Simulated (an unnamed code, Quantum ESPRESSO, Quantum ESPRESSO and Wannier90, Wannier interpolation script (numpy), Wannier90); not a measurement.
## Spin Hall response of LiPd

Aim: the intrinsic spin Hall conductivity of LiPd and its change with filling.

Program: Quantum ESPRESSO and Wannier90. Level of theory: PBE, plane waves, spinors with spin–orbit coupling; Wannier interpolation. Results are calculated unless marked as measured.

In doubt: a PseudoDojo file used here is known to give poor structures and forces, which bears on pressures, cells, forces and phonons.

**1. The starting structure**

It takes space group P-6m2 (No. 187, hexagonal). The conventional cell has a = 2.767 Å, b = 2.767 Å, c = 4.131 Å, α = 90.00°, β = 90.00°, γ = 120.00°. Nearest to Li lie 6 Pd at 2.61 Å and 6 Li at 2.77 Å. Pd has 6 Li at 2.61 Å and 6 Pd at 2.77 Å nearest. Farther neighbours are not listed.

Structure file:

```cif
data_structure
_symmetry_space_group_name_H-M 'P 1'
_symmetry_Int_Tables_number 1
_cell_length_a 2.7673
_cell_length_b 2.7673
_cell_length_c 4.1306
_cell_angle_alpha 90.000
_cell_angle_beta 90.000
_cell_angle_gamma 120.000
_cell_volume 27.39
loop_
_atom_site_label
_atom_site_type_symbol
_atom_site_fract_x
_atom_site_fract_y
_atom_site_fract_z
_atom_site_occupancy
Li1 Li 0.00000 0.00000 0.00000 1
Pd2 Pd 0.33333 0.66667 0.50000 1
```

The cell is taken from the Crystallography Open Database. 

**2. Self-consistent run**

Without spin–orbit coupling the spin Hall conductivity of a non-magnetic crystal vanishes, so the run uses two-component states. It also sets the energy scale for the windows of the Wannier step.

File scf.in:

```
&control
  calculation = 'scf', prefix = 'w', outdir = './tmp', pseudo_dir = './pseudo'
/
&system
  ibrav = 0, nat = 2, ntyp = 2
  ecutwfc = 70
  occupations = 'smearing', smearing = 'fd', degauss = 0.003675
  nbnd = 39
  noncolin = .true., lspinorb = .true.
/
&electrons
  conv_thr = 1e-09, mixing_beta = 0.4, mixing_mode = 'plain', electron_maxstep = 100
/
CELL_PARAMETERS angstrom
 2.76730000 0.00000000 0.00000000
 -1.38365000 2.39655210 0.00000000
 0.00000000 0.00000000 4.13060000
ATOMIC_SPECIES
 Li 1.0 Li.upf
 Pd 1.0 Pd.upf
ATOMIC_POSITIONS crystal
 Li 0.00000000 0.00000000 0.00000000
 Pd 0.33333333 0.66666667 0.50000000
K_POINTS automatic
 9 9 5 0 0 0
```

Command:

```sh
$ OMP_NUM_THREADS=1 mpirun -n 2 pw.x -nk 2 -in scf.in > scf.out
```

The log of the run:

```text
[excerpt: banner, timings and solver notes left out]
Program PWSCF v.7.5 starts
     bravais-lattice index     =            0
     lattice parameter (alat)  =       5.2294  a.u.
     unit-cell volume          =     184.8642 (a.u.)^3
     number of atoms/cell      =            2
     number of atomic types    =            2
     number of electrons       =        21.00
     number of Kohn-Sham states=           39
     kinetic-energy cutoff     =      70.0000  Ry
     charge density cutoff     =     280.0000  Ry
     scf convergence threshold =      1.0E-09
     mixing beta               =       0.4000
     number of iterations used =            8  plain     mixing
     Exchange-correlation= PBE
                           (   1   4   3   4   0   0   0)
     Non magnetic calculation with spin-orbit
     celldm(1)=   5.229439  celldm(2)=   0.000000  celldm(3)=   0.000000
     celldm(4)=   0.000000  celldm(5)=   0.000000  celldm(6)=   0.000000
     crystal axes: (cart. coord. in units of alat)
               a(1) = (   1.000000   0.000000   0.000000 )
               a(2) = (  -0.500000   0.866025   0.000000 )
               a(3) = (   0.000000   0.000000   1.492646 )
     reciprocal axes: (cart. coord. in units 2 pi/alat)
               b(1) = (  1.000000  0.577350 -0.000000 )
               b(2) = (  0.000000  1.154701  0.000000 )
               b(3) = (  0.000000 -0.000000  0.669951 )
     PseudoPot. # 1 for Li read from file:
     ./pseudo/Li.upf
     Pseudo is Norm-conserving, Zval =  3.0
     Generated using ONCVPSP code by D. R. Hamann
     PseudoPot. # 2 for Pd read from file:
     ./pseudo/Pd.upf
     Pseudo is Norm-conserving + core correction, Zval = 18.0
     Generated using ONCVPSP code by D. R. Hamann
     atomic species   valence    mass     pseudopotential
     Li                3.00     1.00000     Li( 1.00)
     Pd               18.00     1.00000     Pd( 1.00)
     12 Sym. Ops. (no inversion) found
   Cartesian axes
     site n.     atom                  positions (alat units)
         1        Li     tau(   1) = (   0.0000000   0.0000000   0.0000000  )
         2        Pd     tau(   2) = (  -0.0000000   0.5773503   0.7463231  )
     number of k points=    36  Fermi-Dirac smearing, width (Ry)=  0.0037
                       cart. coord. in units 2pi/alat
        k(    1) = (   0.0000000   0.0000000   0.0000000), wk =   0.0024691
        k(    2) = (   0.0000000   0.0000000   0.1339902), wk =   0.0049383
[... cut ...]
   -33.6992 -33.6991   8.2044   8.2926   8.3248   8.4114   9.3770   9.4336
     9.8420   9.8816  10.1901  10.2292  14.2515  14.2627  15.8062  15.8480
    18.2582  18.3062  19.7566  19.7772  22.1883  22.2750  23.7758  23.8311
    28.7727  28.8681  31.4153  31.4732  33.8425  33.9612  34.5755
          k = 0.3333 0.5774 0.0000 (  1827 PWs)   bands (ev):
   -72.0874 -72.0874 -40.9800 -40.9792 -36.5628 -36.5599 -36.4944 -36.4934
   -33.6960 -33.6951   8.7442   8.8077   8.9063   8.9140   9.1132   9.1648
     9.2328   9.2712   9.3738   9.4041  15.0876  15.1234  15.7591  15.7597
    18.2367  18.3356  23.1430  23.1651  23.2328  23.2922  23.7415  23.8265
    26.2002  26.2847  26.3382  26.3445  28.1207  28.2137  38.5396
          k = 0.3333 0.5774 0.1340 (  1827 PWs)   bands (ev):
   -72.0874 -72.0874 -40.9800 -40.9793 -36.5623 -36.5599 -36.4945 -36.4937
   -33.6965 -33.6958   8.7377   8.7429   8.7771   8.9142   9.0537   9.2049
     9.2577   9.2803   9.6383   9.6432  15.5407  15.5415  15.6524  15.6547
    18.1543  18.2408  21.1841  21.2172  21.8405  21.9922  23.3195  23.3937
    28.2774  28.3881  28.5631  28.6954  29.4520  29.4588  38.4188
          k = 0.3333 0.5774 0.2680 (  1836 PWs)   bands (ev):
   -72.0875 -72.0875 -40.9801 -40.9794 -36.5613 -36.5597 -36.4949 -36.4944
   -33.6972 -33.6971   8.5269   8.6196   8.8282   8.9154   8.9924   9.1506
     9.2511   9.3685  10.1720  10.1818  14.9970  14.9975  16.9594  17.0094
    18.0374  18.1048  19.5707  19.6260  19.6458  19.7391  23.5442  23.6151
    29.6222  29.7738  31.4974  31.5849  33.9357  33.9370  35.3680
     the Fermi energy is    12.0437 ev
!    total energy              =    -285.42942897 Ry
     estimated scf accuracy    <          6.3E-10 Ry
     smearing contrib. (-TS)   =      -0.00020683 Ry
     internal energy E=F+TS    =    -285.42922214 Ry
     The total energy is F=E-TS. E is the sum of the following terms:
     one-electron contribution =    -148.85375190 Ry
     hartree contribution      =      81.74936640 Ry
     xc contribution           =     -45.79220024 Ry
     ewald contribution        =    -172.53263640 Ry
     convergence has been achieved in  11 iterations
     XML data file, charge density, pseudopotentials, collected wavefunctions
     Called by init_run:
     Called by electrons:
     Called by c_bands:
     Called by *egterg:
     Called by h_psi:
                                        0.00s GPU  (     712 calls)
     General routines
     Parallel routines
=------------------------------------------------------------------------------=
   JOB DONE.
=------------------------------------------------------------------------------=
=------------------------------------------------------------------------------=
   JOB DONE.
=------------------------------------------------------------------------------=
```

Elapsed: 43 s, on 2 MPI ranks of Arm Neoverse V1, shared host.

Read from the output:

```
Fermi energy : 12.04 eV
```

The run, held to time reversal, converged; its Fermi energy lies at 12.04 eV on this program's zero.

**3. Reference path**

A path that lies mostly off the mesh serves as the test of the interpolation.

File bands.in:

```
&control
  calculation = 'bands', prefix = 'w', outdir = './tmp', pseudo_dir = './pseudo', verbosity = 'low'
/
&system
  ibrav = 0, nat = 2, ntyp = 2
  ecutwfc = 70
  occupations = 'smearing', smearing = 'fd', degauss = 0.003675
  nbnd = 39
  noncolin = .true., lspinorb = .true.
/
&electrons
  conv_thr = 1e-09, mixing_beta = 0.4, mixing_mode = 'plain', electron_maxstep = 100, diago_full_acc = .true.
/
CELL_PARAMETERS angstrom
 2.76730000 0.00000000 0.00000000
 -1.38365000 2.39655210 0.00000000
 0.00000000 0.00000000 4.13060000
ATOMIC_SPECIES
 Li 1.0 Li.upf
 Pd 1.0 Pd.upf
ATOMIC_POSITIONS crystal
 Li 0.00000000 0.00000000 0.00000000
 Pd 0.33333333 0.66666667 0.50000000
K_POINTS crystal_b
6
 0.00000000 0.00000000 0.00000000 10
 0.50000000 0.00000000 0.00000000 10
 0.33333333 0.33333333 0.00000000 10
 0.00000000 0.00000000 0.00000000 10
 0.00000000 0.00000000 0.50000000 10
 0.50000000 0.00000000 0.50000000 10
```

Command:

```sh
$ OMP_NUM_THREADS=1 mpirun -n 2 pw.x -nk 2 -in bands.in > bands.out
```

The log of the run:

```text
[excerpt: banner, timings and solver notes left out]
[banner, memory and clock lines left out]
     bravais-lattice index     =            0
     lattice parameter (alat)  =       5.2294  a.u.
     unit-cell volume          =     184.8642 (a.u.)^3
     number of atoms/cell      =            2
     number of atomic types    =            2
     number of electrons       =        21.00
     number of Kohn-Sham states=           39
     kinetic-energy cutoff     =      70.0000  Ry
     charge density cutoff     =     280.0000  Ry
     Exchange-correlation= PBE
[...]
27.4613  27.4613  27.9225  27.9225  33.0532  33.0532  33.2440
          k = 0.5000 0.2887 0.3350 (  1816 PWs)   bands (ev):
   -72.0911 -72.0911 -40.9692 -40.9692 -36.5848 -36.5848 -36.4371 -36.4371
   -33.7016 -33.7016   7.3046   7.3046   7.9149   7.9149  10.0985  10.0985
    10.3774  10.3774  11.9290  11.9290  13.2798  13.2798  13.7130  13.7130
    18.4074  18.4074  19.6873  19.6873  25.2141  25.2141  27.2944  27.2944
    27.4249  27.4249  27.9285  27.9285  33.1867  33.1867  33.2366
     XML data file, pseudopotentials, collected wavefunctions
                                        0.00s GPU  (    1017 calls)
                                        0.00s GPU  (    1017 calls)
```

Run time: 38 s. Hardware: 2 MPI ranks; 75 s of CPU time.

**4. States on the Wannier mesh**

This interface needs every point of a uniform mesh, without symmetry, and many empty states for the outer window.

File nscf.in:

```
&control
  calculation = 'nscf', prefix = 'w', outdir = './tmp', pseudo_dir = './pseudo', verbosity = 'low'
/
&system
  ibrav = 0, nat = 2, ntyp = 2
  ecutwfc = 70
  occupations = 'smearing', smearing = 'fd', degauss = 0.003675
  nbnd = 64
  noncolin = .true., lspinorb = .true.
  nosym = .true., noinv = .true.
/
&electrons
  conv_thr = 1e-09, mixing_beta = 0.4, mixing_mode = 'plain', electron_maxstep = 100, diago_full_acc = .true.
/
CELL_PARAMETERS angstrom
 2.76730000 0.00000000 0.00000000
 -1.38365000 2.39655210 0.00000000
 0.00000000 0.00000000 4.13060000
ATOMIC_SPECIES
 Li 1.0 Li.upf
 Pd 1.0 Pd.upf
ATOMIC_POSITIONS crystal
 Li 0.00000000 0.00000000 0.00000000
 Pd 0.33333333 0.66666667 0.50000000
K_POINTS crystal
144
 0.0000000000 0.0000000000 0.0000000000 0.00694444
 0.0000000000 0.0000000000 0.2500000000 0.00694444
 0.0000000000 0.0000000000 0.5000000000 0.00694444
 ... (the rest of the uniform mesh)
```

Command:

```sh
$ OMP_NUM_THREADS=1 mpirun -n 2 pw.x -nk 2 -in nscf.in > nscf.out
```

The log of the run:

```text
[excerpt: banner, timings and solver notes left out]
[banner, memory and clock lines left out]
     bravais-lattice index     =            0
     lattice parameter (alat)  =       5.2294  a.u.
     unit-cell volume          =     184.8642 (a.u.)^3
     number of atoms/cell      =            2
     number of atomic types    =            2
     number of electrons       =        21.00
     number of Kohn-Sham states=           64
     kinetic-energy cutoff     =      70.0000  Ry
     charge density cutoff     =     280.0000  Ry
[...]
Dense  grid:    14549 G-vectors     FFT dimensions: (  27,  27,  45)
     The potential is recalculated from file :
     ./tmp/w.save/charge-density
     Starting wfcs are   22 randomized atomic wfcs +   42 random wfcs
     Band Structure Calculation
     End of band structure calculation
     Number of k-points >= 100: set verbosity='high' to print the bands.
     the Fermi energy is    11.6956 ev
     (compare with:    12.0437 eV, computed in scf)
     XML data file, pseudopotentials, collected wavefunctions
                                        0.00s GPU  (    2243 calls)
                                        0.00s GPU  (    2243 calls)
```

Elapsed: 3.4 min, on 2 MPI ranks.

**5. Overlaps, projections and spin matrices**

Overlaps between neighbouring points give spreads and the position operator; the spin matrices serve the spin current.

File pw2wan.in:

```
&inputpp
  outdir = './tmp', prefix = 'w', seedname = 'w'
  write_mmn = .true., write_amn = .true., write_spn = .true., spn_formatted = .true.
/
```

Command:

```sh
$ OMP_NUM_THREADS=1 mpirun -n 2 pw2wannier90.x -in pw2wan.in > pw2wannier90.out
```

The log of the run:

```text
[excerpt: banner, timings and solver notes left out]
[banner, memory and clock lines left out]
     Reading nscf_save data
     ./tmp/w.save/
     IMPORTANT: XC functional enforced from input :
     Exchange-correlation= PBE
                           (   1   4   3   4   0   0   0)
     Any further DFT definition will be discarded
     Please, verify this is what you really want
     Reading collected, re-writing distributed wavefunctions
      Spin CASE ( non-collinear )
  Wannier mode is: standalone
  -----------------
  *** Reading nnkp
  -----------------
[...]
0.000000    0.000000    0.000000  1  1  1    1.000000
[... cut ...]
  *** Compute  A projections
  Number of local k points =      144
  AMN calculated
  ---------------
  *** Compute  M
  ---------------
  Number of local k points =      144
  MMN calculated
  ------------------
  *** Compute  Spin
  ------------------
  Number of local k points =      144
  SPIN calculated
  *** Orbital terms are not computed
  *** SHC terms are not computed
  ----------------
  *** Write bands
  ----------------
  *** Plot info is not printed
  *** Parity info is not printed
  ------------
  *** Stop pp
  ------------
     Internal routines:
     Internal routines:
```

Run time: 58 s. Hardware: 2 MPI ranks.

**6. Wannier90**

The subspace is chosen for smoothness across the zone with the frozen states kept; with no localisation steps the functions are the projections of the trial orbitals on that subspace.

File w.win:

```
num_wann = 26
num_bands = 54
exclude_bands = 1-10
dis_win_max = 48.82
dis_froz_max = 15.04
dis_num_iter = 40
dis_conv_tol = 1e-7
dis_mix_ratio = 0.8
num_iter = 0
conv_tol = 1e-6
conv_window = 4
num_print_cycles = 50
guiding_centres = true
spinors = true
spn_formatted = true
write_u_matrices = true
begin projections
f=0.000000,0.000000,0.000000:s;p
f=0.333333,0.666667,0.500000:s;p;d
end projections
begin unit_cell_cart
ang
 2.76730000 0.00000000 0.00000000
 -1.38365000 2.39655210 0.00000000
 0.00000000 0.00000000 4.13060000
end unit_cell_cart
begin atoms_frac
Li 0.00000000 0.00000000 0.00000000
Pd 0.33333333 0.66666667 0.50000000
end atoms_frac
mp_grid = 6 6 4
begin kpoints
 0.0000000000 0.0000000000 0.0000000000
 0.0000000000 0.0000000000 0.2500000000
 0.0000000000 0.0000000000 0.5000000000
 ... (the rest of the uniform mesh)
end kpoints
```

Command:

```sh
$ OMP_NUM_THREADS=1 mpirun -n 2 wannier90.x w > wannier90.out
```

The log of the run:

```text
[excerpt: banners, tables of k-points and intermediate centres left out]
                                    SYSTEM
                                    ------
                              Lattice Vectors (Ang)
                    a_1     2.767300   0.000000   0.000000
                    a_2    -1.383650   2.396552   0.000000
                    a_3     0.000000   0.000000   4.130600
                   Unit Cell Volume:      27.39405  (Ang^3)
                        Reciprocal-Space Vectors (Ang^-1)
                    b_1     2.270511   1.310880  -0.000000
                    b_2     0.000000   2.621760   0.000000
                    b_3     0.000000  -0.000000   1.521131
 *----------------------------------------------------------------------------*
 |   Site       Fractional Coordinate          Cartesian Coordinate (Ang)     |
 +----------------------------------------------------------------------------+
 | li   1   0.00000   0.00000   0.00000   |    0.00000   0.00000   0.00000    |
 | pd   1   0.33333   0.66667   0.50000   |   -0.00000   1.59770   2.06530    |
 *----------------------------------------------------------------------------*
                                ------------
                                K-POINT GRID
[... cut ...]
  WF centre and spread    8  ( -0.000000, -0.049255,  0.000000 )     1.24215472
  WF centre and spread    9  (  0.000003,  1.597700,  2.065300 )     2.01756289
  WF centre and spread   10  (  0.000003,  1.597700,  2.065300 )     2.01756289
  WF centre and spread   11  ( -0.000007,  1.597705,  2.065300 )     2.08212124
  WF centre and spread   12  ( -0.000007,  1.597705,  2.065300 )     2.08212124
  WF centre and spread   13  ( -0.000001,  1.561506,  2.065300 )     2.31186262
  WF centre and spread   14  ( -0.000001,  1.561506,  2.065300 )     2.31186262
  WF centre and spread   15  ( -0.000002,  1.636303,  2.065300 )     2.31208979
  WF centre and spread   16  ( -0.000002,  1.636303,  2.065300 )     2.31208979
  WF centre and spread   17  (  0.000000,  1.597701,  2.065300 )     0.71318625
  WF centre and spread   18  (  0.000000,  1.597701,  2.065300 )     0.71318625
  WF centre and spread   19  (  0.000006,  1.588920,  2.065300 )     0.72894306
  WF centre and spread   20  (  0.000006,  1.588920,  2.065300 )     0.72894306
  WF centre and spread   21  ( -0.000000,  1.606572,  2.065300 )     0.72894329
  WF centre and spread   22  ( -0.000000,  1.606572,  2.065300 )     0.72894329
  WF centre and spread   23  (  0.000003,  1.597784,  2.065300 )     0.70454139
  WF centre and spread   24  (  0.000003,  1.597784,  2.065300 )     0.70454139
  WF centre and spread   25  (  0.000005,  1.597617,  2.065300 )     0.70454192
  WF centre and spread   26  (  0.000005,  1.597617,  2.065300 )     0.70454192
  Sum of centres and spreads (  0.000016, 28.761230, 37.175400 )    35.65020334
         Spreads (Ang^2)       Omega I      =    20.837268855
        ================       Omega D      =     0.027838579
                               Omega OD     =    14.785095884
    Final Spread (Ang^2)       Omega Total  =    35.650203318
 Writing checkpoint file w.chk... done
 *---------------------------------------------------------------------------*
 |                               PLOTTING                                    |
 *---------------------------------------------------------------------------*
 *===========================================================================*
 *===========================================================================*
 All done: wannier90 exiting
```

Wannier90's subspace iteration was stopped at its cap, which is common practice; the check of the interpolation is the first test of the model.

This step gave:

| Item | Value |
| --- | --- |
| gauge-invariant spread | 20.84 Å² |
| diagonal spread | 0.02784 Å² |
| off-diagonal spread | 14.79 Å² |
| total spread | 35.65 Å² |

(Part 1 of 3 ends here.)

[Logs and program files are shortened in this print: banners, set-up blocks, solver, clock and traceback lines can be left out without a mark of their own.]

[Logs are printed without paths, hosts, clocks, repeated set-up lines and the standing remarks that a program may print on its own settings, such as how far it seeks lower states.]

[Hosts, paths, dates, database ids (printed as entryN), source tags and the programs' standing remarks are cut or masked in the printed files.]

[Where a cell is said to come from a database of computed structures, the database is the Materials Project.]

[Lattice constants of own cells that a recipe calls measured were typed without a cited source.]
